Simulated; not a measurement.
# CoO in P3m1, not its usual structure: which magnetic order is lowest

Aim: find out whether CoO in P3m1, not its usual structure carries moments, and which collinear order costs least.

Program: an electronic-structure code. Level of theory: PBEsol with U = 3.5 eV on Co d; plane-wave spin-polarised DFT, collinear, default PAW files, self-consistent single point. Results are calculated unless marked as measured.

This is a report of a sequence of runs, with most program output left out.

In doubt: warnings of the run leave room for a lower electronic state (step 2), so energies may not be the lowest and differences between runs may mislead.

## Step 1: The starting structure

Symmetry: P6_3mc, No. 186, hexagonal system. The conventional cell has a = 3.198 Å, b = 3.198 Å, c = 5.229 Å, α = 90.00°, β = 90.00°, γ = 120.00°. Nearest to Co lie 4 O at 1.92 to 1.97 Å. Nearest to O lie 4 Co at 1.92 to 1.97 Å. Farther neighbours and most contacts between anions are not listed.

## Step 2: Run 1 (ferro ++)

A self-consistent run from these starting moments shows which magnetic state they lead to.

All moments start parallel, the simplest order.

input.yaml reads:

```yaml
crystal:
  lattice:
    - [3.1976457435, 0.0, 0.0]
    - [-1.5988228718, 2.7692424462, 0.0]
    - [0.0, 0.0, 5.22870971]
  atoms:
    - { symbol: Co, position: [0.0, 0.0, 0.00347414], spin: 3.0 }
    - { symbol: Co, position: [0.33333333, 0.66666667, 0.50336241], spin: 3.0 }
    - { symbol: O, position: [0.0, 0.0, 0.37160885] }
    - { symbol: O, position: [0.33333333, 0.66666667, 0.8715556] }
magnetization:
  spin_polarized: true
kpoints:
  mp_grid: { grid: [8, 8, 6] }
hamiltonian:
  xc: pbesol
  hubbard:
    sites: [{ species: Co, l: d, u_eff: 3.5 }]
    projectors: ortho-atomic
scf:
  occupations: { method: fermi_dirac, width: 0.05 }
checkpoint:
  write: ground.run
  compress: false
  write_wavefunctions: false
  write_every: 100000
```

Launch:

```console
$ dft run input.yaml --threads 4 --pin off --max-ram 8192MiB --backend cpu --events-out ev --progress --plain --runs-dir out
```

The job ended after 16 s (4 threads of Arm Neoverse V1, shared host; peak memory 0.8 GiB; 60 s of CPU time).

Site moment by atom:

| atom | site moment (μB) |
| --- | --- |
| Co1 | 2.42 |
| Co2 | 2.42 |
| O3 | 0.21 |
| O4 | 0.21 |

The run ends ferromagnetic, with moments up to 2.42 μB.

## Step 3: Order 2, typed as antiferro q=(0,1/2,0) +−+−

Wavevectors q are in fractions of the reciprocal vectors of the first cell as typed.

Opposed moments come next; the k mesh has the same density, so that energies compare.

The shells start from the occupation matrices of the lowest run so far, in the hope that the orders share one orbital state.

This order needs a doubled cell of 8 atoms.

input.yaml reads:

```yaml
crystal:
  lattice:
    - [3.1976457435, 0.0, 0.0]
    - [-3.1976457436, 5.5384848924, 0.0]
    - [0.0, 0.0, 5.22870971]
  atoms:
    - { symbol: Co, position: [0.0, 0.0, 0.00347414], spin: 3.0 }
    - { symbol: Co, position: [0.0, 0.5, 0.00347414], spin: -3.0 }
    - { symbol: Co, position: [0.33333333, 0.333333335, 0.50336241], spin: 3.0 }
    - { symbol: Co, position: [0.33333333, 0.833333335, 0.50336241], spin: -3.0 }
    - { symbol: O, position: [0.0, 0.0, 0.37160885] }
    - { symbol: O, position: [0.0, 0.5, 0.37160885] }
    - { symbol: O, position: [0.33333333, 0.333333335, 0.8715556] }
    - { symbol: O, position: [0.33333333, 0.833333335, 0.8715556] }
magnetization:
  spin_polarized: true
kpoints:
  mp_grid: { grid: [8, 4, 6] }
hamiltonian:
  xc: pbesol
  hubbard:
    occupation_matrices:
      a0_more:
        matrix:
          - [0.9925, 0.0, 0.0, 0.0, 0.0]
          - [0.0, 0.9962, 0.0, 0.0, 0.0023]
          - [0.0, 0.0, 0.9962, 0.0023, 0.0]
          - [0.0, 0.0, 0.0023, 0.995, 0.0]
          - [0.0, 0.0023, 0.0, 0.0, 0.995]
      a0_less:
        matrix:
          - [0.1384, 0.0, 0.0, 0.0, 0.0]
          - [0.0, 0.6837, 0.0, 0.0, 0.4061]
          - [0.0, 0.0, 0.6837, 0.4061, 0.0]
          - [0.0, 0.0, 0.4061, 0.4297, 0.0]
          - [0.0, 0.4061, 0.0, 0.0, 0.4297]
      a1_more:
        matrix:
          - [0.9925, 0.0, 0.0, 0.0, 0.0]
          - [0.0, 0.9963, 0.0, 0.0, -0.0023]
          - [0.0, 0.0, 0.9963, -0.0023, 0.0]
          - [0.0, 0.0, -0.0023, 0.995, 0.0]
          - [0.0, -0.0023, 0.0, 0.0, 0.995]
      a1_less:
        matrix:
          - [0.1384, 0.0, 0.0, 0.0, 0.0]
          - [0.0, 0.6839, 0.0, 0.0, -0.406]
          - [0.0, 0.0, 0.6839, -0.406, 0.0]
          - [0.0, 0.0, -0.406, 0.4294, 0.0]
          - [0.0, -0.406, 0.0, 0.0, 0.4294]
    sites:
      - { site: 0, l: d, u_eff: 3.5, starting_ns: [{ spin: up, occupation_matrix: a0_more }, { spin: down, occupation_matrix: a0_less }] }
      - { site: 1, l: d, u_eff: 3.5, starting_ns: [{ spin: up, occupation_matrix: a0_less }, { spin: down, occupation_matrix: a0_more }] }
      - { site: 2, l: d, u_eff: 3.5, starting_ns: [{ spin: up, occupation_matrix: a1_more }, { spin: down, occupation_matrix: a1_less }] }
      - { site: 3, l: d, u_eff: 3.5, starting_ns: [{ spin: up, occupation_matrix: a1_less }, { spin: down, occupation_matrix: a1_more }] }
    projectors: ortho-atomic
scf:
  occupations: { method: fermi_dirac, width: 0.05 }
  lower_state_search: "off"
checkpoint:
  write: ground.run
  compress: false
  write_wavefunctions: false
  write_every: 100000
```

Run time: 32 s. Hardware: 4 threads; peak memory 0.88 GiB; 2.1 min of CPU time.

Site moment by atom:

| atom | site moment (μB) |
| --- | --- |
| Co1 | 2.34 |
| Co2 | -2.34 |
| Co3 | 2.34 |
| Co4 | -2.34 |
| O5 | -0.01 |
| O6 | 0.01 |
| O7 | -0.01 |
| O8 | 0.01 |

The run ends antiferromagnetic, with moments up to 2.34 μB, 47.0 meV an atom below the first run in free energy.

## Step 4: Order 3, typed as antiferro +−

The density is converged from the given moments; the state reached depends on that start.

To compare like with like, the orbital state of the lowest run so far is carried over.

input.yaml reads:

```yaml
crystal:
  lattice:
    - [3.1976457435, 0.0, 0.0]
    - [-1.5988228718, 2.7692424462, 0.0]
    - [0.0, 0.0, 5.22870971]
  atoms:
    - { symbol: Co, position: [0.0, 0.0, 0.00347414], spin: 3.0 }
    - { symbol: Co, position: [0.33333333, 0.66666667, 0.50336241], spin: -3.0 }
    - { symbol: O, position: [0.0, 0.0, 0.37160885] }
    - { symbol: O, position: [0.33333333, 0.66666667, 0.8715556] }
magnetization:
  spin_polarized: true
kpoints:
  mp_grid: { grid: [8, 8, 6] }
hamiltonian:
  xc: pbesol
  hubbard:
    occupation_matrices:
      a0_more:
        matrix:
          - [0.9887, 0.0, 0.0007, -0.0004, 0.0]
          - [0.0, 0.9917, 0.0, 0.0, 0.0019]
          - [0.0007, 0.0, 0.992, 0.0045, 0.0]
          - [-0.0004, 0.0, 0.0045, 0.9902, 0.0]
          - [0.0, 0.0019, 0.0, 0.0, 0.9908]
      a0_less:
        matrix:
          - [0.1471, 0.0, 0.0163, 0.0128, 0.0]
          - [0.0, 0.6977, 0.0, 0.0, 0.4063]
          - [0.0163, 0.0, 0.6831, 0.4045, 0.0]
          - [0.0128, 0.0, 0.4045, 0.4484, 0.0]
          - [0.0, 0.4063, 0.0, 0.0, 0.4351]
      a1_more:
        matrix:
          - [0.9887, 0.0, -0.0007, -0.0004, 0.0]
          - [0.0, 0.9917, 0.0, 0.0, -0.0019]
          - [-0.0007, 0.0, 0.992, -0.0045, 0.0]
          - [-0.0004, 0.0, -0.0045, 0.9902, 0.0]
          - [0.0, -0.0019, 0.0, 0.0, 0.9908]
      a1_less:
        matrix:
          - [0.1471, 0.0, -0.0164, 0.0128, 0.0]
          - [0.0, 0.698, 0.0, 0.0, -0.4062]
          - [-0.0164, 0.0, 0.6833, -0.4045, 0.0]
          - [0.0128, 0.0, -0.4045, 0.4482, 0.0]
          - [0.0, -0.4062, 0.0, 0.0, 0.4348]
    sites:
      - { site: 0, l: d, u_eff: 3.5, starting_ns: [{ spin: up, occupation_matrix: a0_more }, { spin: down, occupation_matrix: a0_less }] }
      - { site: 1, l: d, u_eff: 3.5, starting_ns: [{ spin: up, occupation_matrix: a1_less }, { spin: down, occupation_matrix: a1_more }] }
    projectors: ortho-atomic
scf:
  occupations: { method: fermi_dirac, width: 0.05 }
  lower_state_search: "off"
checkpoint:
  write: ground.run
  compress: false
  write_wavefunctions: false
  write_every: 100000
```

Elapsed: 15 s, on 4 threads; peak memory 0.54 GiB.

Site moment by atom:

| atom | site moment (μB) |
| --- | --- |
| Co1 | 2.36 |
| Co2 | -2.36 |
| O3 | -0.10 |
| O4 | 0.10 |

The run ends antiferromagnetic, with moments up to 2.36 μB, 30.4 meV an atom below the first run in free energy.

## Step 5: Order 4, typed as antiferro q=(0,1/2,0) +−−+

The shells start from the occupation matrices of the lowest run so far, in the hope that the orders share one orbital state.

The cell is doubled to 8 atoms to hold this order.

input.yaml, as its differences from that of step 4:

```diff
@@ -3,3 +3,3 @@
     - [3.1976457435, 0.0, 0.0]
-    - [-1.5988228718, 2.7692424462, 0.0]
+    - [-3.1976457436, 5.5384848924, 0.0]
     - [0.0, 0.0, 5.22870971]
@@ -7,5 +7,9 @@
     - { symbol: Co, position: [0.0, 0.0, 0.00347414], spin: 3.0 }
-    - { symbol: Co, position: [0.33333333, 0.66666667, 0.50336241], spin: -3.0 }
+    - { symbol: Co, position: [0.0, 0.5, 0.00347414], spin: -3.0 }
+    - { symbol: Co, position: [0.33333333, 0.333333335, 0.50336241], spin: -3.0 }
+    - { symbol: Co, position: [0.33333333, 0.833333335, 0.50336241], spin: 3.0 }
     - { symbol: O, position: [0.0, 0.0, 0.37160885] }
-    - { symbol: O, position: [0.33333333, 0.66666667, 0.8715556] }
+    - { symbol: O, position: [0.0, 0.5, 0.37160885] }
+    - { symbol: O, position: [0.33333333, 0.333333335, 0.8715556] }
+    - { symbol: O, position: [0.33333333, 0.833333335, 0.8715556] }
 magnetization:
@@ -13,3 +17,3 @@
 kpoints:
-  mp_grid: { grid: [8, 8, 6] }
+  mp_grid: { grid: [8, 4, 6] }
 hamiltonian:
@@ -48,3 +52,5 @@
       - { site: 0, l: d, u_eff: 3.5, starting_ns: [{ spin: up, occupation_matrix: a0_more }, { spin: down, occupation_matrix: a0_less }] }
-      - { site: 1, l: d, u_eff: 3.5, starting_ns: [{ spin: up, occupation_matrix: a1_less }, { spin: down, occupation_matrix: a1_more }] }
+      - { site: 1, l: d, u_eff: 3.5, starting_ns: [{ spin: up, occupation_matrix: a0_less }, { spin: down, occupation_matrix: a0_more }] }
+      - { site: 2, l: d, u_eff: 3.5, starting_ns: [{ spin: up, occupation_matrix: a1_less }, { spin: down, occupation_matrix: a1_more }] }
+      - { site: 3, l: d, u_eff: 3.5, starting_ns: [{ spin: up, occupation_matrix: a1_more }, { spin: down, occupation_matrix: a1_less }] }
     projectors: ortho-atomic
```

It took 39 s on 4 threads; peak memory 0.88 GiB; 2.6 min of CPU time.

The run ends antiferromagnetic, with moments up to 2.36 μB, 39.4 meV an atom below the first run in free energy.

## Step 6: Start 5: antiferro q=(0,1/2,1/2) +−+−

To compare like with like, the orbital state of the lowest run so far is carried over.

The cell is doubled to 8 atoms to hold this order.

This run holds the same structure in another cell (c 5.229 → 6.129 Å, α 90.0 → 58.6°, β 90.0 → 105.1°).

input.yaml, as its differences from that of step 5:

```diff
@@ -4,12 +4,12 @@
     - [-3.1976457436, 5.5384848924, 0.0]
-    - [0.0, 0.0, 5.22870971]
+    - [-1.5988228718, 2.7692424462, 5.22870971]
   atoms:
-    - { symbol: Co, position: [0.0, 0.0, 0.00347414], spin: 3.0 }
-    - { symbol: Co, position: [0.0, 0.5, 0.00347414], spin: -3.0 }
-    - { symbol: Co, position: [0.33333333, 0.333333335, 0.50336241], spin: -3.0 }
-    - { symbol: Co, position: [0.33333333, 0.833333335, 0.50336241], spin: 3.0 }
-    - { symbol: O, position: [0.0, 0.0, 0.37160885] }
-    - { symbol: O, position: [0.0, 0.5, 0.37160885] }
-    - { symbol: O, position: [0.33333333, 0.333333335, 0.8715556] }
-    - { symbol: O, position: [0.33333333, 0.833333335, 0.8715556] }
+    - { symbol: Co, position: [0.0, 0.99826293, 0.00347414], spin: 3.0 }
+    - { symbol: Co, position: [0.0, 0.49826293, 0.00347414], spin: -3.0 }
+    - { symbol: Co, position: [0.33333333, 0.08165213, 0.50336241], spin: 3.0 }
+    - { symbol: Co, position: [0.33333333, 0.58165213, 0.50336241], spin: -3.0 }
+    - { symbol: O, position: [0.0, 0.814195575, 0.37160885] }
+    - { symbol: O, position: [0.0, 0.314195575, 0.37160885] }
+    - { symbol: O, position: [0.33333333, 0.897555535, 0.8715556] }
+    - { symbol: O, position: [0.33333333, 0.397555535, 0.8715556] }
 magnetization:
@@ -17,3 +17,3 @@
 kpoints:
-  mp_grid: { grid: [8, 4, 6] }
+  mp_grid: { grid: [10, 5, 10] }
 hamiltonian:
@@ -53,4 +53,4 @@
       - { site: 1, l: d, u_eff: 3.5, starting_ns: [{ spin: up, occupation_matrix: a0_less }, { spin: down, occupation_matrix: a0_more }] }
-      - { site: 2, l: d, u_eff: 3.5, starting_ns: [{ spin: up, occupation_matrix: a1_less }, { spin: down, occupation_matrix: a1_more }] }
-      - { site: 3, l: d, u_eff: 3.5, starting_ns: [{ spin: up, occupation_matrix: a1_more }, { spin: down, occupation_matrix: a1_less }] }
+      - { site: 2, l: d, u_eff: 3.5, starting_ns: [{ spin: up, occupation_matrix: a1_more }, { spin: down, occupation_matrix: a1_less }] }
+      - { site: 3, l: d, u_eff: 3.5, starting_ns: [{ spin: up, occupation_matrix: a1_less }, { spin: down, occupation_matrix: a1_more }] }
     projectors: ortho-atomic
```

Wall time 87 s (4 threads); peak memory 1.5 GiB; 5.5 min of CPU time.

The run ends antiferromagnetic, with moments up to 2.35 μB, 42.3 meV an atom below the first run in free energy.

## Step 7: Start 6: antiferro q=(0,0,1/2) +−+−

To compare like with like, the orbital state of the lowest run so far is carried over.

This order needs a doubled cell of 8 atoms.

This run holds the same structure in another cell (b 6.395 → 3.198 Å, c 6.129 → 10.457 Å, α 58.6 → 90.0°, β 105.1 → 90.0°).

input.yaml, the sections that differ from step 6:

```yaml
crystal:
  lattice:
    - [3.1976457435, 0.0, 0.0]
    - [-1.5988228718, 2.7692424462, 0.0]
    - [0.0, 0.0, 10.45741942]
  atoms:
    - { symbol: Co, position: [0.0, 0.0, 0.00173707], spin: 3.0 }
    - { symbol: Co, position: [0.0, 0.0, 0.50173707], spin: -3.0 }
    - { symbol: Co, position: [0.33333333, 0.66666667, 0.251681205], spin: 3.0 }
    - { symbol: Co, position: [0.33333333, 0.66666667, 0.751681205], spin: -3.0 }
    - { symbol: O, position: [0.0, 0.0, 0.185804425] }
    - { symbol: O, position: [0.0, 0.0, 0.685804425] }
    - { symbol: O, position: [0.33333333, 0.66666667, 0.4357778] }
    - { symbol: O, position: [0.33333333, 0.66666667, 0.9357778] }
kpoints:
  mp_grid: { grid: [8, 8, 3] }
# magnetization, hamiltonian, scf, checkpoint: as in step 6
```

Run time: 15 s. Hardware: 4 threads; peak memory 0.73 GiB.

The run ends antiferromagnetic, with moments up to 2.39 μB, 15.4 meV an atom below the first run in free energy.

## Step 8: Order 7, typed as ferro ++

An open shell under U can end in several orbital states, so this order is run again from the occupation matrices of the lowest run so far.

input.yaml reads:

```yaml
crystal:
  lattice:
    - [3.1976457435, 0.0, 0.0]
    - [-1.5988228718, 2.7692424462, 0.0]
    - [0.0, 0.0, 5.22870971]
  atoms:
    - { symbol: Co, position: [0.0, 0.0, 0.00347414], spin: 3.0 }
    - { symbol: Co, position: [0.33333333, 0.66666667, 0.50336241], spin: 3.0 }
    - { symbol: O, position: [0.0, 0.0, 0.37160885] }
    - { symbol: O, position: [0.33333333, 0.66666667, 0.8715556] }
magnetization:
  spin_polarized: true
kpoints:
  mp_grid: { grid: [8, 8, 6] }
hamiltonian:
  xc: pbesol
  hubbard:
    occupation_matrices:
      a0_more:
        matrix:
          - [0.9887, 0.0, 0.0007, -0.0004, 0.0]
          - [0.0, 0.9917, 0.0, 0.0, 0.0019]
          - [0.0007, 0.0, 0.992, 0.0045, 0.0]
          - [-0.0004, 0.0, 0.0045, 0.9902, 0.0]
          - [0.0, 0.0019, 0.0, 0.0, 0.9908]
      a0_less:
        matrix:
          - [0.1471, 0.0, 0.0163, 0.0128, 0.0]
          - [0.0, 0.6977, 0.0, 0.0, 0.4063]
          - [0.0163, 0.0, 0.6831, 0.4045, 0.0]
          - [0.0128, 0.0, 0.4045, 0.4484, 0.0]
          - [0.0, 0.4063, 0.0, 0.0, 0.4351]
      a1_more:
        matrix:
          - [0.9887, 0.0, -0.0007, -0.0004, 0.0]
          - [0.0, 0.9917, 0.0, 0.0, -0.0019]
          - [-0.0007, 0.0, 0.992, -0.0045, 0.0]
          - [-0.0004, 0.0, -0.0045, 0.9902, 0.0]
          - [0.0, -0.0019, 0.0, 0.0, 0.9908]
      a1_less:
        matrix:
          - [0.1471, 0.0, -0.0164, 0.0128, 0.0]
          - [0.0, 0.698, 0.0, 0.0, -0.4062]
          - [-0.0164, 0.0, 0.6833, -0.4045, 0.0]
          - [0.0128, 0.0, -0.4045, 0.4482, 0.0]
          - [0.0, -0.4062, 0.0, 0.0, 0.4348]
    sites:
      - { site: 0, l: d, u_eff: 3.5, starting_ns: [{ spin: up, occupation_matrix: a0_more }, { spin: down, occupation_matrix: a0_less }] }
      - { site: 1, l: d, u_eff: 3.5, starting_ns: [{ spin: up, occupation_matrix: a1_more }, { spin: down, occupation_matrix: a1_less }] }
    projectors: ortho-atomic
scf:
  occupations: { method: fermi_dirac, width: 0.05 }
  lower_state_search: "off"
checkpoint:
  write: ground.run
  compress: false
  write_wavefunctions: false
  write_every: 100000
```

Elapsed: 12 s, on 4 threads; peak memory 0.52 GiB; 47 s of CPU time.

The run ends ferromagnetic, with moments up to 2.42 μB.

It ends on the same state as the earlier run of this order.

## Step 9: The states side by side

Lowest of the starts tried; no proof of the ground state. Ranking, by row:

| typed order | final state | order kept | energy over the lowest (meV an atom) | energy (meV a magnetic atom) | largest moment (μB) | net moment (μB a cell) | atoms |
| --- | --- | --- | --- | --- | --- | --- | --- |
| antiferro q=(0,1/2,0) +-+- | antiferromagnetic | yes | 0 | 0 | 2.341 | 0 | 8 |
| antiferro q=(0,1/2,1/2) +-+- | antiferromagnetic | yes | 4.611 | 9.223 | 2.352 | 0 | 8 |
| antiferro q=(0,1/2,0) +--+ | antiferromagnetic | yes | 7.536 | 15.07 | 2.359 | 0 | 8 |
| antiferro +- | antiferromagnetic | yes | 16.56 | 33.13 | 2.36 | 0 | 4 |
| antiferro q=(0,0,1/2) +-+- | antiferromagnetic | yes | 31.55 | 63.11 | 2.394 | 0 | 8 |
| ferro ++ | ferromagnetic | yes | 46.95 | 93.91 | 2.423 | 6 | 4 |

## Step 10: Do the couplings give these energies?

Couplings from a run on the lowest state (constrained moments), the nearest shells, then any above a tenth of the largest J:

| pair | distance (Å) | mean J (meV) | range within the shell (meV) |
| --- | --- | --- | --- |
| Co–Co | 3.20 | -5.23 | 3.6 |
| Co–Co | 4.52 | -0.245 | 0.10 |
| Co–Co | 5.23 | 0.122 | 0 |
| Co–Co | 5.54 | -0.0419 | 0.14 |
| Co–Co | 6.13 | 0.0320 | 0.0077 |
| Co–Co | 6.40 | 0.0731 | 0.017 |
| Co–Co | 7.15 | -0.00268 | 0.015 |
| Co–Co | 7.62 | -0.00234 | 0.014 |

With E = −Σ J e·e over ordered pairs, summed pair by pair out to 8.06 Å, the orders cost (meV a magnetic atom):

| typed order | self-consistent | from the couplings |
| --- | --- | --- |
| antiferro q=(0,1/2,0) +-+- | 0.0 | 0.0 |
| antiferro q=(0,1/2,1/2) +-+- | 9.2 | 10.5 |
| antiferro q=(0,1/2,0) +--+ | 15.1 | 20.7 |
| antiferro +- | 33.1 | 28.1 |
| antiferro q=(0,0,1/2) +-+- | 63.1 | 57.0 |
| ferro ++ | 93.9 | 83.4 |

## Step 11: Outcome

- lowest state found: antiferromagnetic (typed antiferro q=(0,1/2,0) +−+−)
- largest site moment in that state: 2.34 μB
- net moment a cell in that state: 0 μB
- next state: antiferromagnetic, 9.22 meV a magnetic atom higher

Of the runs that finished, the antiferromagnetic state from the start «antiferro q=(0,1/2,0) +−+−» lies lowest, with moments up to 2.34 μB, 9.2 meV a magnetic atom below the next, another antiferromagnetic state. The moments on Co change by no more than 4 % between the orders, so they keep their size. A coupling run on the lowest state with moments reads a negative rotation (-7.3 meV a cell at q = (-0.50, -0.50, 0.00) of its cell, a point of a coarse mesh), so another order, collinear or not, may lie lower; for orders in the ranking the self-consistent energies outweigh this reading. The couplings rank the orders as the self-consistent runs do; the largest miss is 10.5 meV, on an order at 93.9 meV.

What this leaves open: The k meshes of the cells are not all equivalent, which blurs small differences. Only 6 distinct collinear end states were compared; further patterns, canted and longer-period orders are not in the ranking. The cell is a computed entry of a database, at its computed volume; whether it is the phase that this substance takes at low temperature was not checked, so the results belong to this structure alone. The program's own search for lower states was off in the run that this rests on.

[Logs and program files are shortened in this print: banners, set-up blocks, solver, clock and traceback lines can be left out without a mark of their own.]

[Logs are printed without paths, hosts, clocks, repeated set-up lines and the standing remarks that a program may print on its own settings, such as how far it seeks lower states.]

[Hosts, paths, dates, database ids (printed as entryN), source tags and the programs' standing remarks are cut or masked in the printed files.]

[Where a cell is said to come from a database of computed structures, the database is the Materials Project.]
